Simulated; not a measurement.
**The hydrogen on a lattice site H_O in SiO2 (P3_121) at charge −1**

Wanted: the geometry of H_O at charge −1 in SiO2 (P3_121), and the states that it brings. We take a cell of 72 host atoms with 1 O taken out and 1 H put in.

Program: an electronic-structure code. Level of theory: plane-wave PAW DFT, r2SCAN; relaxation and single points of a defect supercell at fixed charge in a uniform background. Results are calculated unless marked as measured.

## 1. The starting structure

The cell holds 72 atoms: 24 Si, 47 O and 1 H. Its edges and angles: a = 9.842 Å, b = 9.842 Å, c = 10.833 Å, α = 90.0°, β = 90.0°, γ = 120.0°. It derives from SiO2 (space group P3_121). Nearest the centre at fractional (0.293, 0.428, 0.559): H14 at 0.00 Å, Si10 at 1.61 Å, Si30 at 1.62 Å, O16 at 2.62 Å, O34 at 2.62 Å, O9 at 2.62 Å, O35 at 2.64 Å, O4 at 2.65 Å. The cell carries charge −1.

Screening for the image-charge correction: ε∞ = (2.49, 2.49, 2.52), ε0 = (4.64, 4.64, 4.86), computed on the host (DFPT, PBEsol, on the r2SCAN cell), and a cell off the functional's own equilibrium shifts the ionic part.

The cell's shortest repeat is 9.8 Å.

## 2. Geometry, r2SCAN

Each atom starts 0.05 Å or so off its site in a random direction. Forces are taken at one point at (¼, ¼, ¼). The cell holds 1 electron more than the neutral one, with a uniform background that keeps it neutral on the whole.

qm1.relax/input.yaml

```yaml
crystal:
  lattice:
    - [9.84220413, 0.0, 0.0]
    - [-4.92110207, 8.52359881, 0.0]
    - [0.0, 0.0, 10.83306953]
  atoms:
    - { symbol: Si, position: [0.26551436, 0.26551436, 0.0] }
    - { symbol: Si, position: [0.0, 0.23448564, 0.33333333] }
    - { symbol: Si, position: [0.23448564, 0.0, 0.16666667] }
    - { symbol: O, position: [0.13451903, 0.2066065, 0.39229212] }
    - { symbol: O, position: [0.2933935, 0.42791253, 0.05895878] }
    - { symbol: O, position: [0.07208747, 0.36548097, 0.22562545] }
    - { symbol: O, position: [0.2066065, 0.13451903, 0.10770788] }
    - { symbol: O, position: [0.36548097, 0.07208747, 0.27437455] }
    - { symbol: O, position: [0.42791253, 0.2933935, 0.44104122] }
    - { symbol: Si, position: [0.26551436, 0.26551436, 0.5] }
    - { symbol: Si, position: [0.0, 0.23448564, 0.83333333] }
    - { symbol: Si, position: [0.23448564, 0.0, 0.66666667] }
    - { symbol: O, position: [0.13451903, 0.2066065, 0.89229212] }
    - { symbol: H, position: [0.2933935, 0.42791253, 0.55895878] }
    - { symbol: O, position: [0.07208747, 0.36548097, 0.72562545] }
    - { symbol: O, position: [0.2066065, 0.13451903, 0.60770788] }
    - { symbol: O, position: [0.36548097, 0.07208747, 0.77437455] }
    - { symbol: O, position: [0.42791253, 0.2933935, 0.94104122] }
    - { symbol: Si, position: [0.26551436, 0.76551436, 0.0] }
    - { symbol: Si, position: [0.0, 0.73448564, 0.33333333] }
    - { symbol: Si, position: [0.23448564, 0.5, 0.16666667] }
    - { symbol: O, position: [0.13451903, 0.7066065, 0.39229212] }
    - { symbol: O, position: [0.2933935, 0.92791253, 0.05895878] }
    - { symbol: O, position: [0.07208747, 0.86548097, 0.22562545] }
    - { symbol: O, position: [0.2066065, 0.63451903, 0.10770788] }
    - { symbol: O, position: [0.36548097, 0.57208747, 0.27437455] }
    - { symbol: O, position: [0.42791253, 0.7933935, 0.44104122] }
    - { symbol: Si, position: [0.26551436, 0.76551436, 0.5] }
    - { symbol: Si, position: [0.0, 0.73448564, 0.83333333] }
    - { symbol: Si, position: [0.23448564, 0.5, 0.66666667] }
    - { symbol: O, position: [0.13451903, 0.7066065, 0.89229212] }
    - { symbol: O, position: [0.2933935, 0.92791253, 0.55895878] }
    - { symbol: O, position: [0.07208747, 0.86548097, 0.72562545] }
    - { symbol: O, position: [0.2066065, 0.63451903, 0.60770788] }
    - { symbol: O, position: [0.36548097, 0.57208747, 0.77437455] }
    - { symbol: O, position: [0.42791253, 0.7933935, 0.94104122] }
    - { symbol: Si, position: [0.76551436, 0.26551436, 0.0] }
    - { symbol: Si, position: [0.5, 0.23448564, 0.33333333] }
    - { symbol: Si, position: [0.73448564, 0.0, 0.16666667] }
    - { symbol: O, position: [0.63451903, 0.2066065, 0.39229212] }
    - { symbol: O, position: [0.7933935, 0.42791253, 0.05895878] }
    - { symbol: O, position: [0.57208747, 0.36548097, 0.22562545] }
    - { symbol: O, position: [0.7066065, 0.13451903, 0.10770788] }
    - { symbol: O, position: [0.86548097, 0.07208747, 0.27437455] }
    - { symbol: O, position: [0.92791253, 0.2933935, 0.44104122] }
    - { symbol: Si, position: [0.76551436, 0.26551436, 0.5] }
    - { symbol: Si, position: [0.5, 0.23448564, 0.83333333] }
    - { symbol: Si, position: [0.73448564, 0.0, 0.66666667] }
    - { symbol: O, position: [0.63451903, 0.2066065, 0.89229212] }
    - { symbol: O, position: [0.7933935, 0.42791253, 0.55895878] }
    - { symbol: O, position: [0.57208747, 0.36548097, 0.72562545] }
    - { symbol: O, position: [0.7066065, 0.13451903, 0.60770788] }
    - { symbol: O, position: [0.86548097, 0.07208747, 0.77437455] }
    - { symbol: O, position: [0.92791253, 0.2933935, 0.94104122] }
    - { symbol: Si, position: [0.76551436, 0.76551436, 0.0] }
    - { symbol: Si, position: [0.5, 0.73448564, 0.33333333] }
    - { symbol: Si, position: [0.73448564, 0.5, 0.16666667] }
    - { symbol: O, position: [0.63451903, 0.7066065, 0.39229212] }
    - { symbol: O, position: [0.7933935, 0.92791253, 0.05895878] }
    - { symbol: O, position: [0.57208747, 0.86548097, 0.22562545] }
    - { symbol: O, position: [0.7066065, 0.63451903, 0.10770788] }
    - { symbol: O, position: [0.86548097, 0.57208747, 0.27437455] }
    - { symbol: O, position: [0.92791253, 0.7933935, 0.44104122] }
    - { symbol: Si, position: [0.76551436, 0.76551436, 0.5] }
    - { symbol: Si, position: [0.5, 0.73448564, 0.83333333] }
    - { symbol: Si, position: [0.73448564, 0.5, 0.66666667] }
    - { symbol: O, position: [0.63451903, 0.7066065, 0.89229212] }
    - { symbol: O, position: [0.7933935, 0.92791253, 0.55895878] }
    - { symbol: O, position: [0.57208747, 0.86548097, 0.72562545] }
    - { symbol: O, position: [0.7066065, 0.63451903, 0.60770788] }
    - { symbol: O, position: [0.86548097, 0.57208747, 0.77437455] }
    - { symbol: O, position: [0.92791253, 0.7933935, 0.94104122] }
  host:
    repeats: [2, 2, 2]
    atoms:
      - { symbol: Si, position: [0.53102872, 0.53102872, 0.0] }
      - { symbol: Si, position: [0.0, 0.46897128, 0.66666667] }
      # ... 7 more atoms of the perfect host
total_charge: -1
basis:
  ecutwfc: 500
  xc_grid: 2
hamiltonian:
  xc: r2scan
  pseudopotentials: { kind: paw, paw: { folder: soft_1 } }
kpoints:
  mp_grid: { grid: [1, 1, 1], shift: [0.25, 0.25, 0.25] }
scf:
  occupations: { method: fixed }
  max_iter: 60
output:
  forces: true
  charged_corrections:
    epsilon: [2.49, 2.49, 2.52]
    static_epsilon: [4.64, 4.64, 4.86]
    defect_position: [0.293394, 0.427913, 0.558959]
relax:
  f_tol: 0.02
  max_steps: 80
  random_displacement: { amplitude: 0.05, seed: 5507 }
checkpoint:
  write: "../qm1.relax.run"
  compress: false
  write_wavefunctions: true
  write_every: 100000
```

Started as:

```console
> dft run input.yaml --threads 8 --pin off --max-ram 22609MiB --backend cpu --events-out ev --progress --plain --runs-dir out
```

Numbers of over 12 decimals in the logs are rounded to 6 here.

What it wrote:

```text
[... repeated set-up lines and file paths are left out, and long positions are rounded to six places ...]
Engine: dft, aarch64-unknown-linux-gnu
Pseudopotentials: kind: paw
Pseudopotential: Si, paw, valence charge 4, recommended cutoff 500 eV (meta_gga), soft_1/Si.paw
Pseudopotential: O, paw, valence charge 6, recommended cutoff 500 eV (meta_gga), soft_1/O.paw
Pseudopotential: H, paw, valence charge 1, recommended cutoff 500 eV (meta_gga), soft_1/H.paw
Functional definition: r2SCAN
  parameter k0 = 0.174
  parameter k1 = 0.065
  parameter a1 = 4.9479
  exchange = r2scan_x(k0 = k0, k1 = k1, a1 = a1)
  correlation = r2scan_c
Crystal: 72 atoms, lattice volume = 908.797 Å³
Basis set: ecut = 500 eV, 23025 PW (Γ), exchange–correlation on 144×144×160 points (8 copies of the dense FFT grid, shifted against one another)
Bands: 262, of which v1, the nominal top of the filled ones, is band 190 counted from 1 (189 counted from 0)
Symmetry: 1 space group operations
k-points: 1
Non-local potential: Si, projectors of the file, l = 0: 2, l = 1: 2, l = 2: 1
Non-local potential: O, projectors of the file, l = 0: 2, l = 1: 2, l = 2: 1
Non-local potential: H, projectors of the file, l = 0: 2, l = 1: 1
PAW form: soft (Blöchl's): semilocal exchange-correlation on the pseudo side does not see the compensation charge
PAW frozen core: Si, regenerated for the run's functional (the file was generated under x = pbe(κ = 0.804, μ = 0.219515), c = pbe(β = 0.066725))
PAW frozen core: O, regenerated for the run's functional (the file was generated under x = pbe(κ = 0.804, μ = 0.219515), c = pbe(β = 0.066725))
PAW one-centre angular grid: Si, 302 points (default); XC on 160 Gauss nodes
PAW one-centre angular grid: O, 302 points (default); XC on 160 Gauss nodes
PAW one-centre angular grid: H, 302 points (default); XC on 160 Gauss nodes
Initial density: superposition of atomic densities (chi_scale 0.1, normalization cell, long waves kept (reshape's long-wave potential 0.28 eV rms))
Initial wavefunctions: pseudopotential atomic-orbital guess
Functional: x = r2scan, c = r2scan; τ floored in thin density (d = 2e-4 eV/Å³)
SCF iter   1: F=—  HF=-42180.124067 eV  |F-HF|=—  |Δ(HF+E_count)|=         —  Δρ=1.25e-1  dr2=1.34e2  dr2_τ=1.56e1  ethr=3.10e-3  ⟨swp⟩=6.0  Hψ=864  notcnv=0  defer=69
preconditioner: auto → Resta (q_TF=auto, 2.359 Å⁻¹)  ε∞=2.9  [insulator: Δε(μ)=2.469 eV  Ē_g=15.081 eV  n_scr=212 (ndim 8)  ℏωp=20.8 eV  f_vac=0.003  ε∞_Penn≈2.9]
SCF iter   2: F=—  HF=-42150.383026 eV  |F-HF|=—  |Δ(HF+E_count)|=    2.97e1  Δρ=4.37e-2  dr2=1.09e1  dr2_τ=2.54e0  ethr=3.10e-3  ⟨swp⟩=3.0  Hψ=619  notcnv=0  defer=66
SCF iter   3: F=—  HF=-42152.642899 eV  |F-HF|=—  |Δ(HF+E_count)|=    2.26e0  Δρ=2.05e-2  dr2=2.32e0  dr2_τ=1.52e-1  ethr=2.86e-3  ⟨swp⟩=3.0  Hψ=300  notcnv=0  defer=70
SCF iter   4: F=—  HF=-42153.043996 eV  |F-HF|=—  |Δ(HF+E_count)|=   4.01e-1  Δρ=2.70e-3  dr2=7.75e-2  dr2_τ=5.69e-3  ethr=6.09e-4  ⟨swp⟩=4.0  Hψ=465  notcnv=0  defer=70
SCF iter   5: F=—  HF=-42153.078794 eV  |F-HF|=—  |Δ(HF+E_count)|=   3.48e-2  Δρ=2.30e-3  dr2=8.78e-2  dr2_τ=3.11e-3  ethr=2.04e-5  ⟨swp⟩=4.0  Hψ=392  notcnv=0  defer=70
SCF iter   6: F=—  HF=-42153.060352 eV  |F-HF|=—  |Δ(HF+E_count)|=   1.84e-2  Δρ=3.88e-4  dr2=2.72e-3  dr2_τ=8.25e-5  ethr=2.04e-5  ⟨swp⟩=3.0  Hψ=418  notcnv=0  defer=70
SCF iter   7: F=—  HF=-42153.061640 eV  |F-HF|=—  |Δ(HF+E_count)|=   1.29e-3  Δρ=2.76e-4  dr2=1.03e-3  dr2_τ=4.21e-5  ethr=7.17e-7  ⟨swp⟩=3.0  Hψ=347  notcnv=0  defer=70
SCF iter   8: F=—  HF=-42153.061469 eV  |F-HF|=—  |Δ(HF+E_count)|=   1.71e-4  Δρ=3.34e-5  dr2=1.08e-5  dr2_τ=1.27e-6  ethr=2.71e-7  ⟨swp⟩=2.0  Hψ=342  notcnv=0  defer=70
SCF iter   9: F=-42153.061477 eV  HF=-42153.061478 eV  |F-HF|=4.49e-7  |Δ(HF+E_count)|=   8.55e-6  Δρ=1.57e-5  dr2=2.08e-6  dr2_τ=1.71e-7  ethr=2.63e-9  ⟨swp⟩=5.0  Hψ=834  notcnv=0
SCF 1 converged in 9 iterations: F = -42153.061477 eV  dr2 = 2.08e-6
  greatest PAW one-centre occupation: 0.877 electrons in one spin orbital (limit 2), on the O atom at site 8 (counted from 0), in its partial waves of l = 0
relax step   1: F+E_penalty+E_count = -42153.06147747 eV  Δ(F+E_penalty+E_count) = +0.000e0 eV  max|allowed force component| = 4.022e0 eV/Å  Δτ_max = 0.0000 Å  (9 SCF iters, dr2 threshold 1.00e-5 eV, accepted)
[... the SCF cycles and remarks between the steps are left out from here to the last step ...]
relax step   2: F+E_penalty+E_count = -42155.56705302 eV  Δ(F+E_penalty+E_count) = -2.506e0 eV  max|allowed force component| = 2.960e0 eV/Å  Δτ_max = 0.1299 Å  (6 SCF iters, dr2 threshold 1.00e-4 eV, accepted)
relax step   3: F+E_penalty+E_count = -42157.33263838 eV  Δ(F+E_penalty+E_count) = -1.766e0 eV  max|allowed force component| = 8.481e-1 eV/Å  Δτ_max = 0.1966 Å  (6 SCF iters, dr2 threshold 1.00e-4 eV, accepted)
relax step   4: F+E_penalty+E_count = -42157.70728503 eV  Δ(F+E_penalty+E_count) = -3.746e-1 eV  max|allowed force component| = 6.703e-1 eV/Å  Δτ_max = 0.2000 Å  (6 SCF iters, dr2 threshold 5.90e-5 eV, accepted)
relax step   5: F+E_penalty+E_count = -42157.75796653 eV  Δ(F+E_penalty+E_count) = -5.068e-2 eV  max|allowed force component| = 7.906e-1 eV/Å  Δτ_max = 0.1162 Å  (6 SCF iters, dr2 threshold 3.69e-5 eV, accepted)
relax step   6: F+E_penalty+E_count = -42157.82111816 eV  Δ(F+E_penalty+E_count) = -6.315e-2 eV  max|allowed force component| = 4.625e-1 eV/Å  Δτ_max = 0.1414 Å  (5 SCF iters, dr2 threshold 1.00e-4 eV, accepted)
relax step   7: F+E_penalty+E_count = -42157.91240872 eV  Δ(F+E_penalty+E_count) = -9.129e-2 eV  max|allowed force component| = 7.261e-1 eV/Å  Δτ_max = 0.1504 Å  (5 SCF iters, dr2 threshold 7.32e-5 eV, accepted)
relax step   8: F+E_penalty+E_count = -42158.04395359 eV  Δ(F+E_penalty+E_count) = -1.315e-1 eV  max|allowed force component| = 8.350e-1 eV/Å  Δτ_max = 0.1950 Å  (5 SCF iters, dr2 threshold 1.00e-4 eV, accepted)
relax step   9: F+E_penalty+E_count = -42158.12101252 eV  Δ(F+E_penalty+E_count) = -7.706e-2 eV  max|allowed force component| = 4.964e-1 eV/Å  Δτ_max = 0.1953 Å  (5 SCF iters, dr2 threshold 1.00e-4 eV, accepted)
relax step  10: F+E_penalty+E_count = -42157.85661011 eV  Δ(F+E_penalty+E_count) = +2.644e-1 eV  max|allowed force component| = 2.146e0 eV/Å  Δτ_max = 0.2000 Å  (6 SCF iters, dr2 threshold 8.71e-5 eV, rejected (line search))
relax step  11: F+E_penalty+E_count = -42158.15831801 eV  Δ(F+E_penalty+E_count) = -3.731e-2 eV  max|allowed force component| = 1.440e-1 eV/Å  Δτ_max = 0.0982 Å  (9 SCF iters, accepted)
[...]
relax step  25: F+E_penalty+E_count = -42159.16233925 eV  Δ(F+E_penalty+E_count) = -3.497e-3 eV  max|allowed force component| = 4.562e-2 eV/Å  Δτ_max = 0.0238 Å  (6 SCF iters, dr2 threshold 2.62e-6 eV, accepted)
relax step  26: F+E_penalty+E_count = -42159.16477019 eV  Δ(F+E_penalty+E_count) = -2.431e-3 eV  max|allowed force component| = 4.768e-2 eV/Å  Δτ_max = 0.0318 Å  (7 SCF iters, dr2 threshold 5.66e-7 eV, accepted)
relax step  27: F+E_penalty+E_count = -42159.16615042 eV  Δ(F+E_penalty+E_count) = -1.380e-3 eV  max|allowed force component| = 7.567e-2 eV/Å  Δτ_max = 0.0476 Å  (7 SCF iters, dr2 threshold 6.18e-7 eV, accepted)
relax step  28: F+E_penalty+E_count = -42159.16771933 eV  Δ(F+E_penalty+E_count) = -1.569e-3 eV  max|allowed force component| = 3.762e-2 eV/Å  Δτ_max = 0.0108 Å  (5 SCF iters, dr2 threshold 5.73e-6 eV, accepted)
relax step  29: F+E_penalty+E_count = -42159.16854096 eV  Δ(F+E_penalty+E_count) = -8.216e-4 eV  max|allowed force component| = 2.244e-2 eV/Å  Δτ_max = 0.0067 Å  (7 SCF iters, accepted)
relax step  30: F+E_penalty+E_count = -42159.16888387 eV  Δ(F+E_penalty+E_count) = -3.429e-4 eV  max|allowed force component| = 2.880e-2 eV/Å  Δτ_max = 0.0086 Å  (6 SCF iters, accepted)
relax step  31: F+E_penalty+E_count = -42159.16942348 eV  Δ(F+E_penalty+E_count) = -5.396e-4 eV  max|allowed force component| = 2.305e-2 eV/Å  Δτ_max = 0.0136 Å  (7 SCF iters, accepted)
SCF iter   1: F=—  HF=-42159.168183 eV  |F-HF|=—  |Δ(HF+E_count)|=         —  Δρ=4.41e-4  dr2=1.16e-3  dr2_τ=1.45e-2  ethr=3.04e-6  ⟨swp⟩=5.0  Hψ=523  notcnv=0  defer=70
SCF iter   2: F=—  HF=-42159.168912 eV  |F-HF|=—  |Δ(HF+E_count)|=   7.30e-4  Δρ=2.64e-4  dr2=4.48e-4  dr2_τ=1.71e-5  ethr=3.06e-7  ⟨swp⟩=2.0  Hψ=446  notcnv=0  defer=70
SCF iter   3: F=—  HF=-42159.168826 eV  |F-HF|=—  |Δ(HF+E_count)|=   8.60e-5  Δρ=9.71e-5  dr2=5.27e-5  dr2_τ=8.96e-6  ethr=1.18e-7  ⟨swp⟩=2.0  Hψ=370  notcnv=0  defer=66
SCF iter   4: F=—  HF=-42159.169580 eV  |F-HF|=—  |Δ(HF+E_count)|=   7.53e-4  Δρ=4.33e-5  dr2=8.48e-6  dr2_τ=9.15e-7  ethr=1.39e-8  ⟨swp⟩=3.0  Hψ=378  notcnv=0  defer=66
SCF iter   5: F=—  HF=-42159.169582 eV  |F-HF|=—  |Δ(HF+E_count)|=   1.82e-6  Δρ=1.06e-5  dr2=8.17e-7  dr2_τ=1.29e-7  ethr=2.23e-9  ⟨swp⟩=2.0  Hψ=358  notcnv=0  defer=66
SCF iter   6: F=—  HF=-42159.169581 eV  |F-HF|=—  |Δ(HF+E_count)|=   6.49e-8  Δρ=4.43e-6  dr2=1.25e-7  dr2_τ=9.74e-9  ethr=2.15e-10  ⟨swp⟩=2.0  Hψ=369  notcnv=0  defer=66
SCF iter   7: F=-42159.169581 eV  HF=-42159.169581 eV  |F-HF|=6.93e-9  |Δ(HF+E_count)|=   2.34e-8  Δρ=1.34e-6  dr2=1.18e-8  dr2_τ=1.37e-9  ethr=2.63e-11  ⟨swp⟩=4.0  Hψ=790  notcnv=0
SCF 32 converged in 7 iterations: F = -42159.169581 eV  dr2 = 1.18e-8
relax step  32: F+E_penalty+E_count = -42159.16958142 eV  Δ(F+E_penalty+E_count) = -1.579e-4 eV  max|allowed force component| = 9.676e-3 eV/Å  Δτ_max = 0.0077 Å  (7 SCF iters, accepted)
NSCF: frozen V_eff on 1 k-points
the band table was solved once a step of the walk had ended and its energy, with any forces and stress, was formed, with the checks that follow a solve (1448 applications of the Hamiltonian). They found nothing against the state; [...]
iter 1 solved again at ethr=3.14e-12 eV; its pass at ethr=3.10e-3 eV (dr2=1.19e-8 eV) is discarded
SCF iter   1: F=—  HF=-42159.169581 eV  |F-HF|=—  |Δ(HF+E_count)|=         —  Δρ=1.33e-6  dr2=1.18e-8  dr2_τ=1.37e-9  ethr=3.14e-12  ⟨swp⟩=2.0  Hψ=920  notcnv=0
SCF iter   2: F=-42159.169581 eV  HF=-42159.169581 eV  |F-HF|=2.76e-10  |Δ(HF+E_count)|=   2.32e-9  Δρ=4.20e-7  dr2=1.51e-9  dr2_τ=1.85e-10  ethr=3.09e-12  ⟨swp⟩=4.0  Hψ=702  notcnv=0
SCF 33 converged in 2 iterations: F = -42159.169581 eV  dr2 = 1.51e-9
NSCF: frozen V_eff on 1 k-points
the band table was solved once a step of the walk had ended and its energy, with any forces and stress, was formed, with the checks that follow a solve (921 applications of the Hamiltonian). They found nothing against the state; [...]
SCF converged after 2 iterations
Free energy (F): -42159.169581 eV
Harris-Foulkes:  -42159.169581 eV  (|F-HF|=2.76e-10)
Internal energy: -42159.169581 eV  (E = F + TS)
E sigma→0 (E₀):  -42159.169581 eV
Fermi energy:    4.936085 eV
--- Per-component energies (eV) ---
  E_band       = -1909.472861
  E_kinetic    = 9251.360944
  E_local      = -23201.436318  (includes V_loc(G=0)·N_el)
  E_nonlocal   = 2941.707607
  E_hartree    = 8542.448763
  E_xc         = -4667.033842
  E_vxc        = -6143.373711  (∫ρ·V_xc dr)
  E_paw        = -20239.963043  (= ΣΔE_a)
  E_vpaw       = -2225.812829  (= ΣTr[D̂ρ^β])
  E_aug_tail   = 0.013194  (compensation charges beyond the density's cutoff)
  E_vtau       = 383.170676  (kinetic-family band-sum trace: ∫τ·v_τ [+ j·A + Jᵃ·Aᵃ] dr)
  E_ewald      = -14782.931260
  E_core_change = -3.335627  (= ΣΔE_core)
  E_smearing   = -0.000000  (= −TS)
  E_closure    = 0.000000  (closes the sum)
  E_deformation_potential = -11.775856  (in the stress; not in F)
  Σ components = -42159.169581   (vs F -42159.169581, Δ=0.00e0)
--- Forces (eV/Å), atoms counted from 1 ---
  atom   1  Si     0.00014806     0.00149367    -0.00294461
  atom   2  Si     0.00237836    -0.00486123     0.00018980
  [... 1 atom left out ...]
  atom   4  O     -0.00362852    -0.00054686    -0.00530760
  [... 4 atoms left out ...]
  atom   9  O     -0.00472353     0.00720506     0.00096849
  atom  10  Si    -0.00260214     0.00210250    -0.00584325
  [... 3 atoms left out ...]
  atom  14  H      0.00332515    -0.00907942     0.00324611
  atom  15  O     -0.00019080     0.00134296     0.00051814
  atom  16  O      0.00526986    -0.00802286     0.00967573
  [... 9 atoms left out ...]
  atom  26  O      0.00324539     0.00177740     0.00047287
  [... 3 atoms left out ...]
  atom  30  Si     0.00281681     0.00300158     0.00007513
  [... 3 atoms left out ...]
  atom  34  O     -0.00125221     0.00089709    -0.00005321
  atom  35  O      0.00201750     0.00232016     0.00370252
  [... 37 atoms left out ...]
  max |Σ_I F_I| component: 1.84e-3 eV/Å
--- Charged-cell corrections in eV (Makov–Payne, q = -1.000 e, ε = [4.640, 4.640, 4.860]) ---
  F (periodic)     = -42159.169581  (uncorrected; the corrections below are reported, never added to it)
  E_corr1          = +0.447975  (monopole, q²α_M/2ε̄L, of the cell on which ε is isotropic)
  F Makov-Payne    = -42158.721607  (F + E_corr1; no measured alignment; for a localised charge, not one spread in a band: unchecked)
  no potential alignment in this run, which stands beside a crystal: run the host's input off dft write-host-input, and read the two finished runs by dft place-levels (neither reads a slab, a wire or a sheet, whose cell leaves a vacuum)
--- Band table (eV) ---
  k-point 0: bands = ["-18.3181", "-18.1574", "-18.1512", "-18.0968", [... 254 left out ...] "14.8410", "14.8935", "14.9445", "14.9739"]
--- Relaxed structure (32 steps of the walk, 31 accepted, 0 SCFs on fresh bases) ---
  F+E_penalty+E_count = -42159.16958142 eV   max|allowed force component| = 9.676e-3 eV/Å
  atoms:
    - { symbol: Si, position: [0.255853, 0.259156, 0.002117] }
    - { symbol: Si, position: [0.012521, 0.243538, 0.341326] }
    [... 1 atom left out ...]
    - { symbol: O, position: [0.148911, 0.224154, 0.402129] }
    [... 4 atoms left out ...]
    - { symbol: O, position: [0.435180, 0.271541, 0.461749] }
    - { symbol: Si, position: [0.290743, 0.308439, 0.509765] }
    [... 3 atoms left out ...]
    - { symbol: H, position: [0.384164, 0.469418, 0.449693] }
    - { symbol: O, position: [0.065386, 0.362492, 0.733886] }
    - { symbol: O, position: [0.217576, 0.145678, 0.607337] }
    [... 9 atoms left out ...]
    - { symbol: O, position: [0.376925, 0.593549, 0.257776] }
    [... 3 atoms left out ...]
    - { symbol: Si, position: [0.233220, 0.460667, 0.659031] }
    [... 3 atoms left out ...]
    - { symbol: O, position: [0.215200, 0.603092, 0.593452] }
    - { symbol: O, position: [0.366543, 0.555152, 0.769367] }
    [... 37 atoms left out ...]
```

The job ended after 4.7 min (8 threads of Arm Neoverse V2, shared host; peak memory 2.1 GiB).

[end of part 1 of 2]

[Logs are printed without paths, hosts, clocks, repeated set-up lines and the standing remarks that a program may print on its own settings, such as how far it seeks lower states.]

[Hosts, paths, dates, database ids (printed as entryN), source tags and the programs' standing remarks are cut or masked in the printed files.]

[A defect's name tells the site on which it was built; relaxed atoms can leave that site.]

[For some hosts the program warned that the k-mesh of the response run may be too coarse for force constants and the static dielectric constant; such warnings are not shown here.]
